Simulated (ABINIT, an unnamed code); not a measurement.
# Quasiparticle gap of SiC (Moissanite) in ABINIT, part 2 of 3

How does a plane-wave GW calculation on SiC (Moissanite) run from the first input to the gap?

ABINIT 10.8.3.22 (patched build); LDA and many-body steps on it, plane waves. Known limits of the many-body steps: not at the basis limit; coarse k mesh.

So far. Step 2 (Ground state): The gap is indirect, with the least direct gap 1.77 eV higher.

### 3. Bands along the symmetry lines

Level of this step: DFT, LDA, plane waves, norm-conserving pseudopotentials (ABINIT).

The cheap functional maps the bands first; the places of the edges decide which points the dearer methods must see.

The input, run.abi:

```
acell 3*1.0 Angstrom
rprim 
  3.075999999976 0.000000000005 0.000000000000
  -1.537999999993 2.663894142018 0.000000000000
  0.000000000000 0.000000000000 5.048000000000
ntypat 2
znucl 14 6
natom 4
typat 1 1 2 2
xred 
  0.333333333333 0.666666666667 0.000000000000
  0.666666666667 0.333333333333 0.500000000000
  0.333333333333 0.666666666667 0.385000000000
  0.666666666667 0.333333333333 0.885000000000
pp_dirpath "pseudos"
pseudos "Si.upf, C.upf"
ecut 37
iscf -2
irdden 1
kptopt 0
nkpt 75
kpt 
  0.00000000 0.00000000 0.00000000
  0.06250000 0.00000000 0.00000000
  0.12500000 0.00000000 0.00000000
  0.18750000 0.00000000 0.00000000
  0.25000000 0.00000000 0.00000000
  0.31250000 0.00000000 0.00000000
  0.37500000 0.00000000 0.00000000
  0.43750000 0.00000000 0.00000000
  0.50000000 0.00000000 0.00000000
  0.47916667 0.04166667 0.00000000
  0.45833333 0.08333333 0.00000000
  0.43750000 0.12500000 0.00000000
  0.41666666 0.16666666 0.00000000
  0.39583333 0.20833333 0.00000000
  0.37500000 0.25000000 0.00000000
  0.35416666 0.29166666 0.00000000
  0.33333333 0.33333333 0.00000000
  0.29166666 0.29166666 0.00000000
  0.25000000 0.25000000 0.00000000
  0.20833333 0.20833333 0.00000000
  0.16666666 0.16666666 0.00000000
  0.12500000 0.12500000 0.00000000
  0.08333333 0.08333333 0.00000000
  0.04166667 0.04166667 0.00000000
  0.00000000 0.00000000 0.00000000
  0.00000000 0.00000000 0.06250000
  0.00000000 0.00000000 0.12500000
  0.00000000 0.00000000 0.18750000
  0.00000000 0.00000000 0.25000000
  0.00000000 0.00000000 0.31250000
  0.00000000 0.00000000 0.37500000
  0.00000000 0.00000000 0.43750000
  0.00000000 0.00000000 0.50000000
  0.06250000 0.00000000 0.50000000
  0.12500000 0.00000000 0.50000000
  0.18750000 0.00000000 0.50000000
  0.25000000 0.00000000 0.50000000
  0.31250000 0.00000000 0.50000000
  0.37500000 0.00000000 0.50000000
  0.43750000 0.00000000 0.50000000
  0.50000000 0.00000000 0.50000000
  0.47916667 0.04166667 0.50000000
  0.45833333 0.08333333 0.50000000
  0.43750000 0.12500000 0.50000000
  0.41666666 0.16666666 0.50000000
  0.39583333 0.20833333 0.50000000
  0.37500000 0.25000000 0.50000000
  0.35416666 0.29166666 0.50000000
  0.33333333 0.33333333 0.50000000
  0.29166666 0.29166666 0.50000000
  0.25000000 0.25000000 0.50000000
  0.20833333 0.20833333 0.50000000
  0.16666666 0.16666666 0.50000000
  0.12500000 0.12500000 0.50000000
  0.08333333 0.08333333 0.50000000
  0.04166667 0.04166667 0.50000000
  0.00000000 0.00000000 0.50000000
  0.50000000 0.00000000 0.50000000
  0.50000000 0.00000000 0.43750000
  0.50000000 0.00000000 0.37500000
  0.50000000 0.00000000 0.31250000
  0.50000000 0.00000000 0.25000000
  0.50000000 0.00000000 0.18750000
  0.50000000 0.00000000 0.12500000
  0.50000000 0.00000000 0.06250000
  0.50000000 -0.00000000 0.00000000
  0.33333333 0.33333333 0.50000000
  0.33333333 0.33333333 0.43750000
  0.33333333 0.33333333 0.37500000
  0.33333333 0.33333333 0.31250000
  0.33333333 0.33333333 0.25000000
  0.33333333 0.33333333 0.18750000
  0.33333333 0.33333333 0.12500000
  0.33333333 0.33333333 0.06250000
  0.33333333 0.33333333 0.00000000
istwfk *1
nband 15
nbdbuf 2
tolwfr 1e-08
nstep 40
prtwf 0
prtvol 0
indata_prefix "in"
outdata_prefix "out"
tmpdata_prefix "tmp"
```

The run is started by

```sh
abinit run.abi > log
```

Numbers of over 12 decimals in the logs are rounded to 6 here.

What it wrote:

```text
.Version 10.8.3.22 of ABINIT. v10.8.2 released Aug 2026.

 Symmetries : space group P6_3 m c (#186); Bravais hP (primitive hexag.)
[... echo of the input left out ...]
== DATASET  1 ==================================================================
-   mpi_nproc: 1, omp_nthreads: -1 (-1 if OMP is not activated)

--- !DatasetInfo
iteration_state: {dtset: 1, }
dimensions: {natom: 4, nkpt: 75, mband: 15, nsppol: 1, nspinor: 1, nspden: 1, mpw: 3033, }
cutoff_energies: {ecut:  37.0, pawecutdg:  -1.0, }
electrons: {nelect:   1.60000000E+01, charge:   0.00000000E+00, occopt:   1.00000000E+00, tsmear:   1.00000000E-02, }

 Real(R)+Recip(G) space primitive vectors, cartesian coordinates (Bohr,Bohr^-1):
 R(1)=  5.8127976  0.0000000  0.0000000  G(1)=  0.1720342  0.0993240  0.0000000
 R(2)= -2.9063988  5.0340304  0.0000000  G(2)=  0.0000000  0.1986480  0.0000000
 R(3)=  0.0000000  0.0000000  9.5393375  G(3)=  0.0000000  0.0000000  0.1048291
 Unit cell volume ucvol=  2.7913818E+02 bohr^3
 Angles (23,13,12)=  9.00000000E+01  9.00000000E+01  1.20000000E+02 degrees

 getcut: wavevector=  0.0000  0.0000  0.0000  ngfft=  32  32  54
         ecut(hartree)=     37.000   => boxcut(ratio)=   2.01048

--- Pseudopotential description ------------------------------------------------
- Si Generated using ONCVPSP code by D. R. Hamann
- 14.00000   4.00000  180309                  znucl, zion, pspdat
12 -1012 2 -1 1510                            pspcod,pspxc,lmax,lloc,mmax
     nproj     2     2     2
  pspatm : epsatm=    6.67003958
         --- l  ekb(1:nproj) -->
             0    5.565958    0.856966
             1    2.726111    0.629828
             2   -2.124804   -0.444604
 pspatm: atomic psp has been read  and splines computed

- C Generated using ONCVPSP code by D. R. Hamann
-  6.00000   4.00000  180309                  znucl, zion, pspdat
12 -1012 1 -1 1234                            pspcod,pspxc,lmax,lloc,mmax
     nproj     2     2     0
  pspatm : epsatm=    4.35103003
         --- l  ekb(1:nproj) -->
[...]
pspatm: atomic psp has been read  and splines computed

--------------------------------------------------------------------------------

================================================================================
 prteigrs : about to open file out_EIG
 Non-SCF case, kpt    1 (  0.00000  0.00000  0.00000), residuals and eigenvalues=
  2.58E-09  2.79E-09  8.47E-09  1.66E-09  9.88E-09  1.27E-09  9.38E-09  4.70E-09
  6.71E-09  6.55E-09  7.28E-09  9.61E-09  4.33E-09  8.08E-09  1.18E-07
 -3.0269E-01 -1.7224E-01 -4.8163E-02  2.1498E-01  2.1498E-01  2.6212E-01
  2.6212E-01  2.7216E-01  4.4056E-01  4.9390E-01  5.0767E-01  5.0767E-01
[...]
Non-SCF case, kpt    2 (  0.06250  0.00000  0.00000), residuals and eigenvalues=
  2.77E-09  3.29E-09  5.00E-09  6.75E-09  6.42E-09  4.70E-09  8.43E-09  2.51E-09
[...]
Non-SCF case, kpt   74 (  0.33333  0.33333  0.06250), residuals and eigenvalues=
[...]
Non-SCF case, kpt   75 (  0.33333  0.33333  0.00000), residuals and eigenvalues=
[...]
-1.3474E-01 -1.3474E-01  1.5955E-02  3.3790E-02  3.3790E-02  1.2031E-01
  1.2329E-01  1.2329E-01  3.5382E-01  5.6105E-01  5.8651E-01  5.8651E-01
[...]
--- !ResultsGS
iteration_state: {dtset: 1, }
comment   : Summary of ground state results
lattice_vectors:
- [  5.8127976,   0.0000000,   0.0000000, ]
- [ -2.9063988,   5.0340304,   0.0000000, ]
- [  0.0000000,   0.0000000,   9.5393375, ]
lattice_lengths: [   5.81280,    5.81280,    9.53934, ]
lattice_angles: [ 90.000,  90.000, 120.000, ] # degrees, (23, 13, 12)
lattice_volume:   2.7913818E+02
convergence: {deltae:  0.000E+00, res2:  0.000E+00, residm:  9.994E-09, diffor:  0.000E+00, }
etotal    :  -2.06308825E+01
entropy   :   0.00000000E+00
fermie    :   2.72164904E-01
cartesian_stress_tensor: null
pressure_GPa: null
xred      :
- [  3.3333E-01,   6.6667E-01,   0.0000E+00, Si]
- [  6.6667E-01,   3.3333E-01,   5.0000E-01, Si]
- [  3.3333E-01,   6.6667E-01,   3.8500E-01,  C]
- [  6.6667E-01,   3.3333E-01,   8.8500E-01,  C]
cartesian_forces: null
force_length_stats: {min: null, max: null, mean: null, }

 Integrated electronic density in atomic spheres:
 ------------------------------------------------
 Atom  Sphere_radius  Integrated_density
[...]
================================================================================

 ----iterations are completed or convergence reached----

 Mean square residual over all n,k,spin=   53.196E-10; max=  99.936E-10
 reduced coordinates (array xred) for    4 atoms
[...]
0.333333333333      0.666666666667      0.385000000000
       0.666666666667      0.333333333333      0.885000000000

 cartesian coordinates (angstrom) at end:
    1     -3.33e-12     1.775929     0.000000
    2      1.538000     0.887965     2.524000
    3     -3.33e-12     1.775929     1.943480
    4      1.538000     0.887965     4.467480
 length scales=  1.889726125908  1.889726125908  1.889726125908 bohr
              =  1.000000000000  1.000000000000  1.000000000000 angstroms
 prteigrs : about to open file out_EIG
 Eigenvalues (hartree) for nkpt=  75  k points:
 kpt#   1, nband= 15, wtk=  1.00000, kpt=  0.0000  0.0000  0.0000 (reduced coord)
[...]
kpt#   2, nband= 15, wtk=  1.00000, kpt=  0.0625  0.0000  0.0000 (reduced coord)
[...]
kpt#   3, nband= 15, wtk=  1.00000, kpt=  0.1250  0.0000  0.0000 (reduced coord)
[...]
kpt#  74, nband= 15, wtk=  1.00000, kpt=  0.3333  0.3333  0.0625 (reduced coord)
  -0.13437   -0.13437    0.01661    0.03066    0.03066    0.11850    0.12730    0.12730
   0.35690    0.56058    0.57423    0.57423    0.61965    0.61965    0.69424
 kpt#  75, nband= 15, wtk=  1.00000, kpt=  0.3333  0.3333  0.0000 (reduced coord)
  -0.13474   -0.13474    0.01596    0.03379    0.03379    0.12031    0.12329    0.12329
   0.35382    0.56105    0.58651    0.58651    0.61282    0.61282    0.69027

== END DATASET(S) ==============================================================
================================================================================

 -outvars: echo values of variables after computation  --------
            nband          15
             nkpt          75
          spgroup         186
 [... the other variables as echoed above ...]

 Calculation completed.
```

This step gave:

```yaml
gap: 2.222 eV
k_of_the_valence_top: 0, 0, 0
k_of_the_conduction_bottom: 0.3333, 0.3333, 0
least_direct_gap: 3.994 eV
```

The gap is 2.222 eV, as in the run before at this level.

The electronic bands at the labelled points (eV, zero at the top of the highest filled band; v1 is the highest filled band, c1 the lowest empty one):

| point | v4 | v3 | v2 | v1 | c1 | c2 | c3 | c4 |
| --- | --- | --- | --- | --- | --- | --- | --- | --- |
| Γ | -1.56 | -0.27 | -0.27 | 0.00 | 4.58 | 6.03 | 6.41 | 6.41 |
| halfway | -3.19 | -2.75 | -0.93 | -0.90 | 3.80 | 5.65 | 6.94 | 7.61 |
| M | -5.45 | -3.55 | -3.29 | -1.49 | 2.50 | 4.13 | 6.68 | 7.14 |
| halfway | -5.50 | -4.80 | -3.36 | -2.83 | 3.17 | 4.87 | 7.43 | 8.21 |
| K | -6.49 | -4.13 | -4.05 | -4.05 | 2.22 | 7.86 | 8.55 | 8.55 |
| halfway | -4.34 | -3.06 | -1.74 | -1.18 | 5.01 | 5.55 | 6.72 | 6.87 |
| Γ | -1.56 | -0.27 | -0.27 | 0.00 | 4.58 | 6.03 | 6.41 | 6.41 |
| halfway | -1.39 | -1.39 | -0.49 | -0.49 | 4.86 | 6.53 | 6.53 | 6.77 |
| A | -0.96 | -0.96 | -0.96 | -0.96 | 5.65 | 5.65 | 7.08 | 7.08 |
| halfway | -3.08 | -3.08 | -1.96 | -1.96 | 4.28 | 4.28 | 7.04 | 7.04 |
| L | -2.69 | -2.69 | -2.34 | -2.34 | 3.11 | 3.11 | 4.90 | 4.90 |
| halfway | -4.47 | -4.47 | -1.95 | -1.95 | 4.07 | 4.07 | 6.02 | 6.02 |
| H | -5.89 | -5.89 | -1.76 | -1.76 | 4.77 | 4.77 | 5.87 | 5.87 |
| halfway | -3.20 | -3.20 | -2.66 | -2.66 | 4.95 | 4.95 | 7.25 | 7.25 |
| A | -0.96 | -0.96 | -0.96 | -0.96 | 5.65 | 5.65 | 7.08 | 7.08 |
| jump to L | -2.69 | -2.69 | -2.34 | -2.34 | 3.11 | 3.11 | 4.90 | 4.90 |
| halfway | -4.17 | -3.32 | -2.35 | -1.90 | 2.84 | 3.13 | 6.32 | 6.75 |
| M | -5.45 | -3.55 | -3.29 | -1.49 | 2.50 | 4.13 | 6.68 | 7.14 |
| jump to H | -5.89 | -5.89 | -1.76 | -1.76 | 4.77 | 4.77 | 5.87 | 5.87 |
| halfway | -6.69 | -4.78 | -2.85 | -2.85 | 3.41 | 6.28 | 6.28 | 7.56 |
| K | -6.49 | -4.13 | -4.05 | -4.05 | 2.22 | 7.86 | 8.55 | 8.55 |

### 4. Empty states on the mesh, 3×3×2 mesh, 143 bands

The sums over transitions need many empty states on a uniform mesh; this step solves for them.

The input, run.abi:

```
acell 3*1.0 Angstrom
rprim 
  3.075999999976 0.000000000005 0.000000000000
  -1.537999999993 2.663894142018 0.000000000000
  0.000000000000 0.000000000000 5.048000000000
ntypat 2
znucl 14 6
natom 4
typat 1 1 2 2
xred 
  0.333333333333 0.666666666667 0.000000000000
  0.666666666667 0.333333333333 0.500000000000
  0.333333333333 0.666666666667 0.385000000000
  0.666666666667 0.333333333333 0.885000000000
pp_dirpath "pseudos"
pseudos "Si.upf, C.upf"
ecut 37
ngkpt 3 3 2
nshiftk 1
shiftk 0 0 0
kptopt 1
chksymbreak 0
iscf -2
irdden 1
istwfk *1
nband 143
nbdbuf 12
tolwfr 1e-09
nstep 60
prtvol 0
indata_prefix "in"
outdata_prefix "out"
tmpdata_prefix "tmp"
```

The run is started by

```sh
abinit run.abi > log
```

What it wrote:

```text
.Version 10.8.3.22 of ABINIT. v10.8.2 released Aug 2026.

 Symmetries : space group P6_3 m c (#186); Bravais hP (primitive hexag.)
[... echo of the input left out ...]
== DATASET  1 ==================================================================
-   mpi_nproc: 1, omp_nthreads: -1 (-1 if OMP is not activated)

--- !DatasetInfo
iteration_state: {dtset: 1, }
dimensions: {natom: 4, nkpt: 6, mband: 143, nsppol: 1, nspinor: 1, nspden: 1, mpw: 3018, }
cutoff_energies: {ecut:  37.0, pawecutdg:  -1.0, }
electrons: {nelect:   1.60000000E+01, charge:   0.00000000E+00, occopt:   1.00000000E+00, tsmear:   1.00000000E-02, }

 Real(R)+Recip(G) space primitive vectors, cartesian coordinates (Bohr,Bohr^-1):
 R(1)=  5.8127976  0.0000000  0.0000000  G(1)=  0.1720342  0.0993240  0.0000000
 R(2)= -2.9063988  5.0340304  0.0000000  G(2)=  0.0000000  0.1986480  0.0000000
 R(3)=  0.0000000  0.0000000  9.5393375  G(3)=  0.0000000  0.0000000  0.1048291
 Unit cell volume ucvol=  2.7913818E+02 bohr^3
 Angles (23,13,12)=  9.00000000E+01  9.00000000E+01  1.20000000E+02 degrees

 getcut: wavevector=  0.0000  0.0000  0.0000  ngfft=  32  32  54
         ecut(hartree)=     37.000   => boxcut(ratio)=   2.01048

--- Pseudopotential description ------------------------------------------------
- Si Generated using ONCVPSP code by D. R. Hamann
- 14.00000   4.00000  180309                  znucl, zion, pspdat
12 -1012 2 -1 1510                            pspcod,pspxc,lmax,lloc,mmax
     nproj     2     2     2
  pspatm : epsatm=    6.67003958
         --- l  ekb(1:nproj) -->
             0    5.565958    0.856966
             1    2.726111    0.629828
             2   -2.124804   -0.444604
 pspatm: atomic psp has been read  and splines computed

- C Generated using ONCVPSP code by D. R. Hamann
-  6.00000   4.00000  180309                  znucl, zion, pspdat
12 -1012 1 -1 1234                            pspcod,pspxc,lmax,lloc,mmax
     nproj     2     2     0
  pspatm : epsatm=    4.35103003
         --- l  ekb(1:nproj) -->
[...]
pspatm: atomic psp has been read  and splines computed

--------------------------------------------------------------------------------

================================================================================
 prteigrs : about to open file out_EIG
 Non-SCF case, kpt    1 (  0.00000  0.00000  0.00000), residuals and eigenvalues=
  2.58E-11  8.36E-10  3.73E-10  1.15E-10  3.07E-10  1.72E-10  5.00E-10  4.41E-10
  2.92E-10  2.11E-10  2.65E-10  7.38E-10  5.05E-10  1.35E-10  1.87E-10  1.02E-10
  1.03E-10  5.89E-10  3.72E-10  3.79E-10  7.58E-10  2.53E-10  1.51E-10  1.04E-10
[...]
2.20E-08  3.03E-08  9.35E-08  8.86E-06  9.92E-05  2.81E-04  2.42E-03
 -3.0269E-01 -1.7224E-01 -4.8163E-02  2.1498E-01  2.1498E-01  2.6212E-01
  2.6212E-01  2.7216E-01  4.4056E-01  4.9390E-01  5.0767E-01  5.0767E-01
  5.4654E-01  5.8860E-01  5.8860E-01  6.8274E-01  6.8959E-01  6.8959E-01
[...]
3.9922E+00  3.9922E+00  4.0048E+00  4.0048E+00  4.0082E+00  4.0190E+00
  4.1442E+00  4.1525E+00  4.1750E+00  4.1750E+00  4.2713E+00  4.2979E+00
  4.2979E+00  4.4934E+00  4.4935E+00  4.5478E+00  4.6288E+00
 prteigrs : prtvol=0 or 1, do not print more k-points.

--- !ResultsGS
iteration_state: {dtset: 1, }
comment   : Summary of ground state results
lattice_vectors:
- [  5.8127976,   0.0000000,   0.0000000, ]
- [ -2.9063988,   5.0340304,   0.0000000, ]
- [  0.0000000,   0.0000000,   9.5393375, ]
lattice_lengths: [   5.81280,    5.81280,    9.53934, ]
lattice_angles: [ 90.000,  90.000, 120.000, ] # degrees, (23, 13, 12)
lattice_volume:   2.7913818E+02
convergence: {deltae:  0.000E+00, res2:  0.000E+00, residm:  9.889E-10, diffor:  0.000E+00, }
etotal    :  -2.06308825E+01
entropy   :   0.00000000E+00
fermie    :   2.72164904E-01
cartesian_stress_tensor: null
pressure_GPa: null
xred      :
- [  3.3333E-01,   6.6667E-01,   0.0000E+00, Si]
- [  6.6667E-01,   3.3333E-01,   5.0000E-01, Si]
- [  3.3333E-01,   6.6667E-01,   3.8500E-01,  C]
- [  6.6667E-01,   3.3333E-01,   8.8500E-01,  C]
cartesian_forces: null
force_length_stats: {min: null, max: null, mean: null, }

 Integrated electronic density in atomic spheres:
 ------------------------------------------------
 Atom  Sphere_radius  Integrated_density
[...]
================================================================================

 ----iterations are completed or convergence reached----

 Mean square residual over all n,k,spin=   33.540E-11; max=  98.889E-11
 reduced coordinates (array xred) for    4 atoms
[...]
0.333333333333      0.666666666667      0.385000000000
       0.666666666667      0.333333333333      0.885000000000

 cartesian coordinates (angstrom) at end:
    1     -3.33e-12     1.775929     0.000000
    2      1.538000     0.887965     2.524000
    3     -3.33e-12     1.775929     1.943480
    4      1.538000     0.887965     4.467480
 length scales=  1.889726125908  1.889726125908  1.889726125908 bohr
              =  1.000000000000  1.000000000000  1.000000000000 angstroms
 prteigrs : about to open file out_EIG
 Eigenvalues (hartree) for nkpt=   6  k points:
 kpt#   1, nband=143, wtk=  0.05556, kpt=  0.0000  0.0000  0.0000 (reduced coord)
[...]
3.90150    3.90150    3.92816    3.97612    3.97612    3.98830    3.99223    3.99223
   4.00476    4.00476    4.00821    4.01902    4.14424    4.15247    4.17501    4.17501
   4.27128    4.29790    4.29790    4.49344    4.49351    4.54784    4.62885
 prteigrs : prtvol=0 or 1, do not print more k-points.

== END DATASET(S) ==============================================================
================================================================================

 -outvars: echo values of variables after computation  --------
            nband         143
             nkpt           6
          spgroup         186
 [... the other variables as echoed above ...]

 Calculation completed.
```

Numbers from this step:

| Quantity | Value |
| --- | --- |
| gap | 2.222 eV |
| k of the valence top | 0, 0, 0 |
| k of the conduction bottom | 0.3333, 0.3333, 0 |
| least direct gap | 4.311 eV |
| k points computed | 6 |
| lowest point of the top converged band, above the valence top | 101.6631 eV |

On this mesh the gap is 2.222 eV.

(Continued in part 3 of 3.)

[Paths, hosts, dates, memory and timing lines, banners, echoed tables and standing remarks are left out of the program output.]

[Logs are printed without paths, hosts, clocks, repeated set-up lines and the standing remarks that a program may print on its own settings, such as how far it seeks lower states.]

[Runs of the session that timed out or met a known fault of the program may be left out.]

[Hosts, paths, dates, database ids (printed as entryN), source tags and the programs' standing remarks are cut or masked in the printed files.]

[G0W0 gaps are taken among the corrected bands and points alone; a level outside them can change the order at an edge.]

[Where the unnamed code stands beside ABINIT at settings called matched, ABINIT's density can come from a denser mesh and the files from another edition; pairs whose starting gaps differed by over 0.03 eV were left out, so agreement reads better than it is.]
